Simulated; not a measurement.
# AlN (F-43m): Ca_Al, q = +1, part 2 of 2

Wanted: the geometry of Ca_Al at charge +1 in AlN (F-43m), and the states that it brings. We take a cell of 54 host atoms with 1 Al taken out and 1 Ca put in.

Plane-wave PAW DFT, r2SCAN; relaxation and single points of a defect supercell at fixed charge in a uniform background.

So far: The starting structure; Relaxation, r2SCAN.

## 3. Levels and charges at this geometry

Level of this step: plane-wave PAW DFT, r2SCAN; single point of a charged defect supercell on the structure relaxed with r2SCAN; PAW set soft_1.

The relaxed structure is kept and the sampling changed to a 2×2×2 shifted mesh. This run also reports how far each state near the gap is spread, and the spin density at the nuclei.

The sampling is now a 2×2×2 shifted mesh.

Contents of qp1_M2.point/input.yaml:

```yaml
crystal:
  checkpoint: "../qp1_M2.relax.run"
  host: checkpoint
total_charge: 1
basis:
  ecutwfc: 500
  xc_grid: 2
hamiltonian:
  xc: r2scan
  pseudopotentials: { kind: paw, paw: { folder: soft_1 } }
kpoints:
  mp_grid: { grid: [2, 2, 2], shift: [0.5, 0.5, 0.5] }
magnetization:
  spin_polarized: true
  initial_magnetization: 2
  spin_locking: { lock_magnetization: hard }
scf:
  occupations: { method: fermi_dirac, width: 0.01 }
  max_iter: 80
output:
  forces: true
  eigenvalues: true
  charged_corrections:
    epsilon: 4.64
    static_epsilon: 8.51
    defect_position: [0.333333, 0.666667, 0.666667]
  eigenstates: { localisation: true }
  populations: true
  efg: {}
checkpoint:
  read: "../qp1_M2.relax.run"
  write: "../qp1_M2.point.run"
  compress: false
  write_wavefunctions: false
  write_every: 100000
```

Command:

```console
$ dft run input.yaml --threads 4 --pin off --max-ram 7536MiB --backend cpu --events-out ev --progress --plain --runs-dir out
```

Numbers of over 12 decimals in the logs are rounded to 6 here.

What it wrote:

```text
[...]
crystal.checkpoint: the structure is that of <dir>, a `relax` run, at its step 8: its result, under r2scan at a charge of 1 e; 54 atoms read, 0 with a starting moment; crystal.structure_sha256 for this input is
[...]
Crystal: 54 atoms, lattice volume = 563.102 Å³
Basis set: ecut = 500 eV, 14331 PW (Γ), exchange–correlation on 144×144×144 points (8 copies of the dense FFT grid, shifted against one another)
Bands: 166, of which v1, the nominal top of the filled ones, is band 111 counted from 1 (110 counted from 0)
Symmetry: 1 space group operations
[...]
k-points: 4 of 8 (time reversal used)
[...]
Stability of the state it starts from, as read at its close in the collinear treatment: not read, because the mixer in use, unlike msr1, does not test its closes by its own steps (another_mixer); its run was given moments
Starting moments: Σ|m| = 2 μB on 54 of 54 sites; this step starts from the density that it was given
[...]
SCF iter  11: F=-26351.627377 eV  HF=-26351.627377 eV  |F-HF|=3.67e-9  |Δ(HF+E_count)|=   1.63e-8  Δρ=1.50e-6 (↑1.29e-6 ↓1.50e-6)  dr2=2.97e-8  dr2_τ=3.50e-10  dr2_m=7.59e-10  M=2.000 μB ∫|m|=2.241 μB  ethr=4.50e-11  ⟨swp⟩=3.0  Hψ=3120  notcnv=0
SCF 1 converged in 11 iterations: F = -26351.627377 eV  dr2 = 2.97e-8
[...]
this state was not tested for a lower state beside it, because the mixer in use, unlike msr1, does not test its closes by its own steps (another_mixer; see scf.mixing.algorithm and scf.lower_state_search)
SCF converged after 11 iterations
Magnetization: 2.0000 μB (112.0000 up, 110.0000 down)
Absolute magnetization: 2.2453 μB (∫|ρ↑−ρ↓|, with the PAW one-centre terms)
[...]
Per-site moments (μB) at R_I (Å): [(-2.339775117399578e-5, 0.779551), (0.000136836, 0.778365), (-3.5798643306589893e-6, 0.778784), [... 51 left out ...]
Free energy (F): -26351.627377 eV
[...]
Internal energy: -26351.627377 eV  (E = F + TS)
E sigma→0 (E₀):  -26351.627377 eV
Entropy (-TS):   -0.000000 eV (-0.000 meV/atom)
Fermi energy:    7.508868 (↑ 9.112858, ↓ 7.508868) eV
[...]
--- Forces (eV/Å), atoms counted from 1 ---
  atom   1  Al     0.04527567     0.04228758     0.03774618
  atom   2  N     -0.04248374    -0.04655262    -0.04581158
  [... 10 atoms left out ...]
  atom  13  Al     0.01966617    -0.04486931     0.03970540
  [... 4 atoms left out ...]
  atom  18  N     -0.13997572    -0.00164126     0.00213941
  [... 4 atoms left out ...]
  atom  23  Al     0.12668513    -0.10031483     0.12166462
  [... 1 atom left out ...]
  atom  25  Al    -0.04456925     0.02015148     0.03912676
  [... 4 atoms left out ...]
  atom  30  N     -0.00017762    -0.14085911     0.00153879
  atom  31  Al     0.12040412     0.12052399    -0.10715192
  [... 2 atoms left out ...]
  atom  34  N      0.00336805     0.00263393    -0.14268906
  atom  35  Ca     0.05017790     0.04909929     0.05588323
  atom  36  N      0.00657416     0.00619602     0.00339210
  [... 16 atoms left out ...]
  atom  53  Al    -0.10192738     0.12512198     0.12377583
  [... 1 atom left out ...]
  max |Σ_I F_I| component: 4.16e-2 eV/Å
--- PAW observables at the nuclei: V_zz in 10²¹ V/m², potentials from the cell's mean, atoms counted from 1 ---
  [... 24 lines on atoms farther from the defect left out ...]
  atom  13  Al V_zz =    +1.209608   η = 0.8772   by run symmetry: allowed
            electrostatic potential = -1231.179074 V   contact ρ = 10108.297132 e/Å³   contact ρ_s (e/Å³): all electrons -0.128894, valence -0.126830
  [... 8 lines on atoms farther from the defect left out ...]
  atom  18  N  V_zz =    +4.388123   η = 0.0077   by run symmetry: allowed
[...]
atom  23  Al V_zz =    -1.015464   η = 0.5229   by run symmetry: allowed
[...]
atom  25  Al V_zz =    +1.210050   η = 0.8775   by run symmetry: allowed
[...]
atom  30  N  V_zz =    +4.387135   η = 0.0077   by run symmetry: allowed
[...]
atom  31  Al V_zz =    -1.013694   η = 0.5352   by run symmetry: allowed
[...]
atom  34  N  V_zz =    +4.401553   η = 0.0070   by run symmetry: allowed
[...]
atom  35  Ca V_zz =    -0.424169   η = 0.0360   by run symmetry: allowed
[...]
atom  36  N  V_zz =    -1.274505   η = 0.0024   by run symmetry: allowed
[...]
atom  53  Al V_zz =    -1.015899   η = 0.5261   by run symmetry: allowed
[...]
--- Charged-cell corrections in eV (Makov–Payne, q = +1.000 e, ε = 4.640 of the electrons, 8.510 with the ions) ---
[...]
E_corr1          = +0.542727  (monopole, q²α_M/2εL)
  F Makov-Payne    = n/a  (the rows are of the electrons' constant alone; dft place-levels tells what screens the charge)
[...]
--- Band table (eV; the first three rows and the last of 8) ---
[...]
[... further k-points left out ...]
--- Löwdin populations: 54 sites ---
  site symbol       q [e]    m [muB]
     0     Al      1.8757    -0.0000
     1      N      6.0381     0.0003
  [... 10 atoms left out ...]
    12     Al      1.9066    -0.0190
  [... 4 atoms left out ...]
    17      N      5.9623     0.5040
  [... 4 atoms left out ...]
    22     Al      1.9042    -0.0026
  [... 1 atom left out ...]
    24     Al      1.9066    -0.0190
  [... 4 atoms left out ...]
    29      N      5.9623     0.5040
    30     Al      1.9042    -0.0026
  [... 2 atoms left out ...]
    33      N      5.9619     0.5047
    34     Ca      8.1531     0.0168
    35      N      6.1439     0.0736
  [... 16 atoms left out ...]
    52     Al      1.9042    -0.0026
  [... 1 atom left out ...]
  spilling = 0.008618 (of n_electrons = 222.000000)
```

The job ended after 1.9 min (4 threads of Arm Neoverse V1, shared host; peak memory 3 GiB; 7.5 min of CPU time).

Under r2SCAN at a 2×2×2 shifted mesh the largest force component on this structure is 0.14 eV/Å, so it isn't at rest in these settings.

From eigenstates.tsv, first k-point; energies on the run's zero. The participation number counts the atoms that a state is spread over, of 54; bands count from 0.

```csv
spin,band,energy (eV),occupation,participation,largest share on,share
down,104,6.577,1.00,25.7,N36,0.07
down,105,6.577,1.00,25.7,N36,0.07
down,106,6.589,1.00,20.9,N50,0.10
down,107,6.796,1.00,24.3,N38,0.07
down,108,6.797,1.00,24.3,N38,0.07
down,109,7.243,1.00,5.3,N36,0.40
down,110,7.857,0.00,5.0,N18,0.33
down,111,7.857,0.00,5.0,N34,0.40
down,112,11.931,0.00,46.1,Ca35,0.06
down,113,12.043,0.00,46.7,Ca35,0.05
down,114,12.044,0.00,46.7,Ca35,0.05
up,106,6.507,1.00,22.3,N16,0.09
up,107,6.622,1.00,22.6,N34,0.12
up,108,6.622,1.00,22.5,N30,0.11
up,109,6.806,1.00,27.8,N38,0.06
up,110,6.807,1.00,27.8,N38,0.06
up,111,6.892,1.00,3.6,N36,0.51
up,112,11.894,0.00,44.2,Ca35,0.07
up,113,12.024,0.00,45.7,Ca35,0.06
up,114,12.024,0.00,45.7,Ca35,0.06
up,115,12.164,0.00,52.9,N10,0.02
up,116,12.675,0.00,31.5,Ca35,0.11
```

Under r2SCAN at the first k-point of a 2×2×2 shifted mesh, the highest filled state is spin down, spread over 5 of 54 atoms, and the lowest empty one, 0.61 eV above it, is spin down, spread over 5 of 54 atoms.

Löwdin populations of the atoms near the centre, and their excess over far atoms of the same element, which can also hold differences between inequivalent host sites (the log counts sites from 0):

```csv
atom,distance from the centre (Å),electrons,excess
Ca35,0.17,8.153,-
N36,2.02,6.144,0.111
N30,2.24,5.962,-0.070
N18,2.24,5.962,-0.070
N34,2.25,5.962,-0.071
Al31,3.08,1.904,0.032
Al53,3.08,1.904,0.032
Al23,3.08,1.904,0.032
```

The largest moments in the atoms' spheres: N34 0.35, N18 0.35, N30 0.35, N20 0.10, N50 0.10, N42 0.10 μB.

Contact couplings A = (2/3) μ0 ge μB gN μN ρs / (2S h), for each element's most abundant magnetic isotope:

```csv
atom,isotope,distance from the centre (Å),contact spin density (e/Å³),A (MHz)
Ca35,43Ca,0.17,0.571,-12.7
N34,14N,2.25,0.483,11.6
N30,14N,2.24,0.483,11.6
N18,14N,2.24,0.483,11.6
Al21,27Al,3.16,-0.129,-11.1
Al51,27Al,3.16,-0.129,-11.1
Al5,27Al,3.16,-0.129,-11.1
Al47,27Al,3.16,-0.129,-11.1
Al13,27Al,3.15,-0.129,-11.1
Al25,27Al,3.15,-0.129,-11.1
```

From the caveats of place-levels on the r2SCAN run of this state at a 2×2×2 shifted mesh, each cut to its opening words:

- charge +1 (2 μB): it parts from the run at its places by a charge that spreads by about 1.4 Å along one vector (1.3 Å or more is wide), by its potential at epsilon 4.64, taken [...]
- charge +1 (2 μB): flagged: stability check not made

## 4. What came out

```
charge                                                                 : +1
total moment                                                           : 2.00 μB, locked in the input
energy gained in the first finished relaxation of this state as set up : 5.57 eV, from the randomly displaced start
largest displacement from the ideal sites                              : 0.35 Å
neighbours of Ca35                                                     : N 2.19, N 2.19, N 2.19, N 2.19, Al 3.04, Al 3.04, Al 3.04 Å
correction by place-levels, image charge and alignment (r2SCAN)        : 0.42 eV
move of Ca35 off its site                                              : 0.17 Å
highest filled state at the first k-point                              : spin down, spread over 5 of 54 atoms
lowest empty state at the first k-point                                : 0.61 eV above it, spin down, spread over 5 of 54 atoms
largest moment in an atom's sphere                                     : 0.35 μB on N34; 2 others come within a tenth of that
largest contact hyperfine coupling                                     : -12.7 MHz (43Ca, Ca35)
```

At charge +1 the cell relaxes by 5.57 eV from its start (a figure that depends in part on that start) in its first finished relaxation; after the last one (r2SCAN) atoms stand up to 0.35 Å from the ideal sites; at the first k-point the highest filled state is spread over 5 of 54 atoms and the lowest empty one lies 0.61 eV above it. place-levels (r2SCAN) holds charge +1 at 2 μB (lowest) and 0 μB (0.50 eV over the lowest), and puts (+1/0) at 0.45 eV above the valence top, with a gap of 3.92 eV. The energy fell by 5.569 eV from the randomly displaced start; against the sites as typed, N30 ends farthest off, by 0.35 Å, once the mean shift is taken out. Against a neutral run at the same places, place-levels reads the difference in charge as wide (1.37 Å where it is widest against the cell, wide from 1.31 Å); the carrier so read can be that of either run. Limits: r2SCAN makes the gap too small and tends to spread out bound carriers; force components of up to 0.14 eV/Å remain in a run at the final settings.

[Logs are printed without paths, hosts, clocks, repeated set-up lines and the standing remarks that a program may print on its own settings, such as how far it seeks lower states.]

[Hosts, paths, dates, database ids (printed as entryN), source tags and the programs' standing remarks are cut or masked in the printed files.]

[A defect's name tells the site on which it was built; relaxed atoms can leave that site.]

[For some hosts the program warned that the k-mesh of the response run may be too coarse for force constants and the static dielectric constant; such warnings are not shown here.]
